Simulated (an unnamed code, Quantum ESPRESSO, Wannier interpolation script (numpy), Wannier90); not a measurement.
## CdTe: spin Hall conductivity from Wannier functions

Aim: the intrinsic spin Hall conductivity of CdTe and its change with filling.

Calculated with the unnamed code; PBE, plane waves, spinors with spin–orbit coupling; Wannier interpolation.

The database entry behind the starting cell differs from later determinations by our own check (an axis about 1.1 % short against later determinations), so it need not match the best structure at ambient conditions.

### 1. The starting structure

The structure is cubic, space group F-43m (No. 216). The conventional cell has a = 6.410 Å, b = 6.410 Å, c = 6.410 Å, α = 90.00°, β = 90.00°, γ = 90.00°. Nearest to Cd lie 4 Te at 2.78 Å. Nearest to Te lie 4 Cd at 2.78 Å. Farther neighbours and most contacts between anions are not listed.

The cell is taken from the Crystallography Open Database. 

### 2. The state with spin–orbit coupling

Without spin–orbit coupling the spin Hall conductivity of a non-magnetic crystal vanishes, so the run uses two-component states. It also sets the energy scale for the windows of the Wannier step. A path through the zone is solved too, as a test for the model.

File input.yaml:

```yaml
crystal:
  lattice:
    - [0.0, 3.205, 3.205]
    - [3.205, 0.0, 3.205]
    - [3.205, 3.205, 0.0]
  atoms:
    - { symbol: Cd, position: [0.0, 0.0, 0.0] }
    - { symbol: Te, position: [0.25, 0.25, 0.25] }
kpoints:
  mp_grid: { grid: [6, 6, 6] }
  band_path:
    path:
      - [0.0, 0.0, 0.0]
      - [-0.5, -0.5, 0.0]
      - [-0.375, -0.375, 0.25]
      - [-0.375, 0.0, 0.375]
      - [0.0, 0.0, 0.0]
      - [0.0, 0.0, 0.5]
    npoints: 15
scf:
  occupations: { method: fermi_dirac, width: 0.05 }
  n_extra_bands: 4
  max_iter: 120
hamiltonian:
  xc: pbe
magnetization:
  noncollinear: true
  spin_orbit: true
output:
  write_bands: true
  eigenvalues: true
checkpoint:
  write: ck
```

The run is started by

```
$ dft run input.yaml --threads 2 --pin off --max-ram 6144MiB --backend cpu --events-out ev --progress --plain --runs-dir out
```

Numbers of over 12 decimals in the logs are rounded to 6 here.

The log of the run:

```text
scf.n_extra_bands = 4 over 36 filled bands (N_el = 36.0): the run solves 40 bands
Engine: dft, aarch64-unknown-linux-gnu
Pseudopotentials: kind: paw_fr
Pseudopotential: Cd, paw_fr, valence charge 20, recommended cutoff 420 eV (normal), Cd.paw#standard-fr
Pseudopotential: Te, paw_fr, valence charge 16, recommended cutoff 420 eV (normal), Te.paw#standard-fr
Functional definition: PBE
  parameter kappa = 0.804
  parameter beta = 0.066725
  exchange = pbe_x(kappa = kappa, mu = beta*pi^2/3)
  correlation = pbe_c(beta = beta)
non-collinear run that drives no moment, with spin-orbit: no starting moment large enough to seed its density (crystal.atoms[].spin), no starting occupations that ask for one, no magnetisation constraint and no magnetic field, so the semilocal B_xc is pinned to zero
Crystal: 2 atoms, lattice volume = 65.844 Å³
Basis set: ecut = 420 eV, 1243 PW (Γ)
Bands: 40, of which v1, the nominal top of the filled ones, is band 36 counted from 1 (35 counted from 0)
Symmetry: 24 space group operations + 24 with time reversal
Magnetic group: BNS 216.75 (UNI 1577), of the structure as read, at distance tolerance 4.0e-5 Å
k-points: 16 of 216 (time reversal used)
Projection manifold: j_resolved (fully-relativistic pseudo-atomic orbitals)
Non-local potential: Cd, projectors of the file, l = 0: 3, l = 1: 4, l = 2: 4, l = 3: 2
Non-local potential: Te, projectors of the file, l = 0: 2, l = 1: 4, l = 2: 4, l = 3: 4
PAW form: soft (Blöchl's): semilocal exchange-correlation on the pseudo side does not see the compensation charge
PAW one-centre angular grid: Cd, 590 points (default); XC on 64 Gauss nodes
PAW one-centre angular grid: Te, 590 points (default); XC on 64 Gauss nodes
Initial density: superposition of atomic densities (chi_scale 0.1, normalization cell, long waves kept (reshape's long-wave potential 0.00 eV rms))
Initial wavefunctions: pseudopotential atomic-orbital guess
Functional: x = pbe(κ = 0.804, μ = 0.219515), c = pbe(β = 0.066725)
SCF iter   1: F=—  HF=-15240.701051 eV  |F-HF|=—  |Δ(HF+E_count)|=         —  Δρ=2.29e-2  dr2=2.38e-1  dr2_m=0.00e0 (ungated)  ethr=3.10e-3  |M|=0.00e0 ∫|m|=0.00e0 μB  |m|>n=0.0e0 m-floor=0.0e0 τ_xc=0.0e0  β_m=0.30  ⟨swp⟩=9.1  Hψ=3272  notcnv=0
preconditioner: auto → none  [insulator: Δε(μ)=0.557 eV  Ē_g=10.364 eV  σ=0.050 eV  W_gap=0.99  n_scr=14 (ndim 8)  ℏωp=19.4 eV  f_vac=0.142  D(μ)=0.00/eV (n_scr^D=0)  ε∞_Penn≈4.5]
SCF iter   2: F=—  HF=-15240.659704 eV  |F-HF|=—  |Δ(HF+E_count)|=   4.13e-2  Δρ=1.29e-2  dr2=7.58e-2  dr2_m=0.00e0 (ungated)  ethr=6.61e-4  |M|=0.00e0 ∫|m|=0.00e0 μB  |m|>n=0.0e0 m-floor=0.0e0 τ_xc=0.0e0  β_m=0.46  ⟨swp⟩=2.9  Hψ=1063  notcnv=0
SCF iter   3: F=—  HF=-15240.653512 eV  |F-HF|=—  |Δ(HF+E_count)|=   6.19e-3  Δρ=4.20e-3  dr2=7.42e-3  dr2_m=0.00e0 (ungated)  ethr=2.11e-4  |M|=0.00e0 ∫|m|=0.00e0 μB  |m|>n=0.0e0 m-floor=0.0e0 τ_xc=0.0e0  β_m=0.51  ⟨swp⟩=3.1  Hψ=924  notcnv=0
SCF iter   4: F=—  HF=-15240.653880 eV  |F-HF|=—  |Δ(HF+E_count)|=   3.69e-4  Δρ=6.34e-4  dr2=9.28e-5  dr2_m=0.00e0 (ungated)  ethr=2.06e-5  |M|=0.00e0 ∫|m|=0.00e0 μB  |m|>n=0.0e0 m-floor=0.0e0 τ_xc=0.0e0  β_m=0.59  ⟨swp⟩=3.0  Hψ=1381  notcnv=0
SCF iter   5: F=—  HF=-15240.653937 eV  |F-HF|=—  |Δ(HF+E_count)|=   5.63e-5  Δρ=1.43e-4  dr2=5.05e-6  dr2_m=0.00e0 (ungated)  ethr=2.58e-7  |M|=0.00e0 ∫|m|=0.00e0 μB  |m|>n=0.0e0 m-floor=0.0e0 τ_xc=0.0e0  β_m=0.66  ⟨swp⟩=2.1  Hψ=1100  notcnv=0
SCF iter   6: F=—  HF=-15240.653944 eV  |F-HF|=—  |Δ(HF+E_count)|=   6.92e-6  Δρ=2.05e-5  dr2=1.64e-7  dr2_m=0.00e0 (ungated)  ethr=1.40e-8  |M|=0.00e0 ∫|m|=0.00e0 μB  |m|>n=0.0e0 m-floor=0.0e0 τ_xc=0.0e0  β_m=0.74  ⟨swp⟩=2.0  Hψ=930  notcnv=0
SCF iter   7: F=-15240.653944 eV  HF=-15240.653944 eV  |F-HF|=3.79e-9  |Δ(HF+E_count)|=   2.89e-7  Δρ=3.02e-6  dr2=6.68e-9  dr2_m=0.00e0 (ungated)  ethr=2.78e-10  |M|=0.00e0 ∫|m|=0.00e0 μB  |m|>n=0.0e0 m-floor=0.0e0 τ_xc=0.0e0  ⟨swp⟩=5.4  Hψ=1865  notcnv=0
SCF 1 converged in 7 iterations: F = -15240.653944 eV  dr2 = 6.68e-9
  greatest PAW one-centre occupation: 1.000 electrons in one spin orbital (limit 2), on the Cd atom at site 0 (counted from 0), in its partial waves of l = 0
NSCF: frozen V_eff on 76 k-points
SCF converged after 7 iterations
Magnetization: |M| = 0.0000 μB,  M = (+0.0000, +0.0000, +0.0000) μB
Absolute magnetization: 0.0000 μB (∫|m|)
  site 0: m = (+0.0000, +0.0000, +0.0000) μB, |m| = 0.0000 μB  (R = 1.14 Å)
  site 1: m = (+0.0000, +0.0000, +0.0000) μB, |m| = 0.0000 μB  (R = 1.14 Å)
Free energy (F): -15240.653944 eV
Harris-Foulkes:  -15240.653944 eV  (|F-HF|=3.79e-9)
Internal energy: -15240.653921 eV  (E = F + TS)
E sigma→0 (E₀):  -15240.653932 eV
Entropy (-TS):   -0.000023 eV (-0.011 meV/atom)
Fermi energy:    8.537513 eV
--- Per-component energies (eV) ---
  E_band       = -776.311013
  E_kinetic    = 686.883372
  E_local      = -5346.302767  (includes V_loc(G=0)·N_el)
  E_nonlocal   = -278.168836
  E_hartree    = 2703.812253
  E_xc         = -301.817296
  E_vxc        = -326.777833  (∫ρ·V_xc dr)
  E_paw        = -8750.315141  (= ΣΔE_a)
  E_vpaw       = -919.566427  (= ΣTr[D̂ρ^β])
  E_aug_tail   = -0.000205  (compensation charges beyond the density's cutoff)
  E_ewald      = -3954.745301
  E_smearing   = -0.000023  (= −TS)
  E_closure    = 0.000000  (closes the sum)
  Σ components = -15240.653944   (vs F -15240.653944, Δ=0.00e0)
--- Band table (eV; the first three rows and the last of 16) ---
  k-point 0: bands = [... 32 lower, 8.2190, 8.2190, 8.2190, 8.2190, 8.8200, 8.8200, 12.2924, 12.2924]
  k-point 1: bands = [... 32 lower, 7.4432, 7.4432, 7.9561, 7.9747, 9.8902, 9.8902, 12.6584, 12.6584]
  k-point 2: bands = [... 32 lower, 7.0150, 7.0150, 7.5406, 7.5574, 9.9149, 9.9149, 13.0767, 13.0767]
  k-point 15: bands = [... 32 lower, 5.3189, 5.6614, 5.7663, 5.7953, 11.5394, 11.7240, 11.7265, 11.8274]
```

Wall time 17 s (2 threads of Arm Neoverse V1, shared host); peak memory 0.5 GiB.

Read from the output:

| Quantity | Value |
| --- | --- |
| Fermi energy | 8.538 eV |
| gap, the smaller of mesh and path | 0.601 eV |

The run, held to time reversal, converged; its Fermi energy lies at 8.54 eV on this program's zero.

### 3. Wannier functions

Hall sums need up to millions of k-points, far too many to solve directly. Wannier functions carry the Hamiltonian from a coarse mesh to any point. States in the frozen window are kept exactly on the mesh, and the wide outer window gives the s and p orbitals states to project on.

Trial orbitals: Cd 5s, Cd 4d, Te 5s and Te 5p (20 spinor functions). The windows are counted from 8.52 eV, midway between the highest filled and the lowest empty state of the run before: outer to 10.0 eV above it, frozen to -0.1 eV.

input.yaml, the sections that differ from step 2:

```yaml
kpoints:
  mp_grid: { grid: [6, 6, 6] }
checkpoint:
  read: ck
output:
  wannier:
    kmesh: [4, 4, 4]
    projections:
      - { species: Cd, l: s, shell: 5 }
      - { species: Cd, l: d, shell: 4 }
      - { species: Te, l: s, shell: 5 }
      - { species: Te, l: p, shell: 5 }
    seedname: w
    disentanglement: { window: [-3.56, 18.52], frozen_window: [-3.56, 8.47] }
# crystal, scf, hamiltonian, magnetization: as in step 2
```

The log of the run:

```text
[...]
Crystal: 2 atoms, lattice volume = 65.844 Å³
Basis set: ecut = 420 eV, 1243 PW (Γ)
Bands: 40, of which v1, the nominal top of the filled ones, is band 36 counted from 1 (35 counted from 0)
Symmetry: 24 space group operations + 24 with time reversal
[...]
k-points: 16 of 216 (time reversal used)
Projection manifold: j_resolved (fully-relativistic pseudo-atomic orbitals)
[...]
Stability of the state it starts from, as read at its close in the noncollinear treatment: not read negative (Ritz values of 1 − χ₀K, real part plus size of imaginary part, from 0.93 to 1.1, by its mixing steps under the symmetry group of the SCF that read it)
[...]
iter 1 solved again at ethr=5.47e-7 eV; its pass at ethr=3.10e-3 eV (dr2=1.97e-4 eV) is discarded
SCF iter   1: F=—  HF=-15240.653945 eV  |F-HF|=—  |Δ(HF+E_count)|=         —  Δρ=4.17e-6  dr2=1.05e-8  dr2_m=0.00e0 (ungated)  ethr=5.47e-7  |M|=0.00e0 ∫|m|=0.00e0 μB  |m|>n=0.0e0 m-floor=0.0e0 τ_xc=0.0e0  β_m=0.30  ⟨swp⟩=3.0  Hψ=4905  notcnv=0
eigensolver tolerance schedule: the retry pair's looser diagonalisation over-reported the residual by 18857.08 of it (diagonalisation noise at an unbounded share of the residual, at the tolerance the schedule requests for it); recorded, not acted on — ethr = c·dr2/N_el stays at c = 1.0e-1
[...]
SCF iter   2: F=—  HF=-15240.653944 eV  |F-HF|=—  |Δ(HF+E_count)|=   1.47e-6  Δρ=1.82e-6  dr2=2.27e-9  dr2_m=0.00e0 (ungated)  ethr=2.90e-11  |M|=0.00e0 ∫|m|=0.00e0 μB  |m|>n=0.0e0 m-floor=0.0e0 τ_xc=0.0e0  β_m=0.38  ⟨swp⟩=7.2  Hψ=2267  notcnv=0
SCF iter   3: F=-15240.653944 eV  HF=-15240.653944 eV  |F-HF|=1.17e-9  |Δ(HF+E_count)|=   2.44e-9  Δρ=1.05e-6  dr2=5.63e-10  dr2_m=0.00e0 (ungated)  ethr=6.30e-12  |M|=0.00e0 ∫|m|=0.00e0 μB  |m|>n=0.0e0 m-floor=0.0e0 τ_xc=0.0e0  ⟨swp⟩=1.0  Hψ=1630  notcnv=0
SCF 1 converged in 3 iterations: F = -15240.653944 eV  dr2 = 5.63e-10
[...]
NSCF: frozen V_eff on 10 k-points
the Wannier pass solved 10 of the 64 points of its mesh, and has the states at the others by symmetry: states obtained by the crystal's operations at points that were solved too leave a residual of 4.18e-13 eV (read by the count's bands and the next), within 5.56e-6 eV
[...]
SCF converged after 3 iterations
Magnetization: |M| = 0.0000 μB,  M = (+0.0000, +0.0000, +0.0000) μB
Absolute magnetization: 0.0000 μB (∫|m|)
  site 0: m = (+0.0000, +0.0000, +0.0000) μB, |m| = 0.0000 μB  (R = 1.14 Å)
  site 1: m = (+0.0000, +0.0000, +0.0000) μB, |m| = 0.0000 μB  (R = 1.14 Å)
Free energy (F): -15240.653944 eV
[...]
Internal energy: -15240.653921 eV  (E = F + TS)
E sigma→0 (E₀):  -15240.653932 eV
Entropy (-TS):   -0.000023 eV (-0.011 meV/atom)
Fermi energy:    8.537551 eV
[...]
--- Band table (eV; the first three rows and the last of 16) ---
  k-point 0: bands = [... 32 lower, 8.2191, 8.2191, 8.2191, 8.2191, 8.8200, 8.8200, 12.2924, 12.2924]
  k-point 1: bands = [... 32 lower, 7.4432, 7.4432, 7.9561, 7.9748, 9.8902, 9.8902, 12.6585, 12.6585]
  k-point 2: bands = [... 32 lower, 7.0151, 7.0151, 7.5406, 7.5575, 9.9149, 9.9149, 13.0767, 13.0767]
  k-point 15: bands = [... 32 lower, 5.3189, 5.6614, 5.7664, 5.7954, 11.5394, 11.7240, 11.7265, 11.8274]
```

The job ended after 15 s (2 threads; peak memory 0.53 GiB; 27 s of CPU time).

The run wrote the overlaps, projections and energies for the next step.

### 4. Sums over the zone

Now the model is summed over the zone. Several meshes show the convergence; the finer ones use the symmetry of the state to skip equivalent points.

A script picks the subspace from the projections, lowers the spread by a short descent, and takes spin and orbital operators from the orthonormalised projections. Pairs of states closer than 0.02 eV are damped in the spin and orbital sums (the key broadening serves the optics alone). Meshes are rounded to multiples of the Wannier mesh, and the results are averaged over the point group, which imposes its zeros and equalities. The tops of the windows are set anew from the energies on the Wannier mesh. 

File berry.in:

```
seed = w
model = projections
fermi_energy = 8.51951
temperature = 100
threads = 2
meshes = 28 28 28  56 56 56  84 84 84
reduce_mesh = true
outer_window = -3.56 18.02
frozen_window = -3.56 8.72
subspace_iterations = 15
spread_steps = 150
start = atomic
broadening = 0.1
plane = -0.0 -0.5 -0.5  0 1 0  0 0 1
plane_points = 61
bands_file = bands.tsv
path = 0 0 0  -0.5 -0.5 0  -0.375 -0.375 0.25  -0.375 0 0.375  0 0 0  0 0 0.5
check_window = 0.6
```

The run is started by

```
$ python berry.py berry.in
```

The log of the run:

```text
Wannier interpolation of Berry-phase quantities

 bands 56, functions 20, k-points 64 (4 4 4), neighbours 8
 states in the outer window: 28 to 34; frozen: 18 to 18
 subspace: Omega_I = 22.8394 A^2 after 15 iterations; least singular value of the projections 4.93e-01; spread descent 13 steps; share on the trial orbitals 0.9909
 total spread 29.4768 A^2
   n      centre (A)                     spread (A^2)
   1    0.0000    0.0000    0.0000     2.5907
   2    0.0000    0.0000    0.0000     2.5907
   3    0.0000    0.0000    0.0000     0.5746
   4    0.0000    0.0000    0.0000     0.5746
   5    0.0000    0.0000    0.0000     0.5943
   6    0.0000    0.0000    0.0000     0.5943
[...]
sums are averaged over 48 operations of the point group (24 with time reversal)

 bands on the path within 0.6 eV of the Fermi level: miss against the run's own, r.m.s. 104.5 meV, largest 331 meV (84 levels)
 model ready after 2 s

 anomalous Hall conductivity at the Fermi level (S/cm)
   mesh            T = 0: yz          zx          xy    |  T: yz          zx          xy       seconds   points summed
   28   28   28          0.0         0.0         0.0  |         0.0         0.0         0.0       9.2     21952
   56   56   56          0.0         0.0         0.0  |         0.0         0.0         0.0       3.1      6656
   84   84   84          0.0         0.0         0.0  |         0.0         0.0         0.0       7.8     18304
 mesh 28 28 28: spin Hall z:xy x:yz y:zx     -12.5     -12.5     -12.5; orbital     -63.2     -63.2     -63.2; Nernst   0.000   0.000   0.000
 mesh 56 56 56: spin Hall z:xy x:yz y:zx     -12.5     -12.5     -12.5; orbital     -63.2     -63.2     -63.2; Nernst   0.000   0.000   0.000
 mesh 84 84 84: spin Hall z:xy x:yz y:zx     -12.5     -12.5     -12.5; orbital     -63.2     -63.2     -63.2; Nernst   0.000   0.000   0.000
 largest part removed by the averaging on the shifted mesh 28 28 28 (noise of model and mesh): ahc 0, shc 0, ohc 0

 at the Fermi level, T = 100 K: states below 18.000, density of states 0.000 /eV a cell
[...]
plasma energies xx yy zz (eV):    0.000    0.000    0.000
[...]
spin Hall conductivity ((hbar/e) S/cm); rows current, columns field
   x         0.0        0.0        0.0
             0.0        0.0      -12.5
             0.0       12.5        0.0
   y         0.0        0.0       12.5
             0.0        0.0        0.0
           -12.5        0.0        0.0
   z         0.0      -12.5        0.0
            12.5        0.0        0.0
             0.0        0.0        0.0
 orbital (atom-centred) Hall conductivity ((hbar/e) S/cm); rows current, columns field
   x         0.0        0.0        0.0
             0.0        0.0      -63.2
             0.0       63.2        0.0
   y         0.0        0.0       63.2
             0.0        0.0        0.0
           -63.2        0.0        0.0
   z         0.0      -63.2        0.0
            63.2        0.0        0.0
             0.0        0.0        0.0
[...]
curvature map on 61 x 61 points: largest |Omega| x y z (A^2)        0.0        2.9        2.9

 done after 23 s
```

The job ended after 24 s (2 threads; peak memory 0.18 GiB).

The model misses the run's bands near the Fermi energy by more than 50 meV r.m.s. or 400 meV, so its sums are not taken as properties.

Numbers from this step:

* least singular value of the projections: 0.4933
* miss along the path near the Fermi energy, r.m.s.: 0.1045 eV
* miss along the path near the Fermi energy, largest: 0.3312 eV

### 5. Summary of results

```yaml
hall_conductivities: none obtained
```

No Hall value is taken from this chain: the model missed its limits, as told above.

[Logs and program files are shortened in this print: banners, set-up blocks, solver, clock and traceback lines can be left out without a mark of their own.]

[Logs are printed without paths, hosts, clocks, repeated set-up lines and the standing remarks that a program may print on its own settings, such as how far it seeks lower states.]

[Hosts, paths, dates, database ids (printed as entryN), source tags and the programs' standing remarks are cut or masked in the printed files.]

[Where a cell is said to come from a database of computed structures, the database is the Materials Project.]

[Lattice constants of own cells that a recipe calls measured were typed without a cited source.]

[This study's Quantum ESPRESSO runs used version 7.5.]
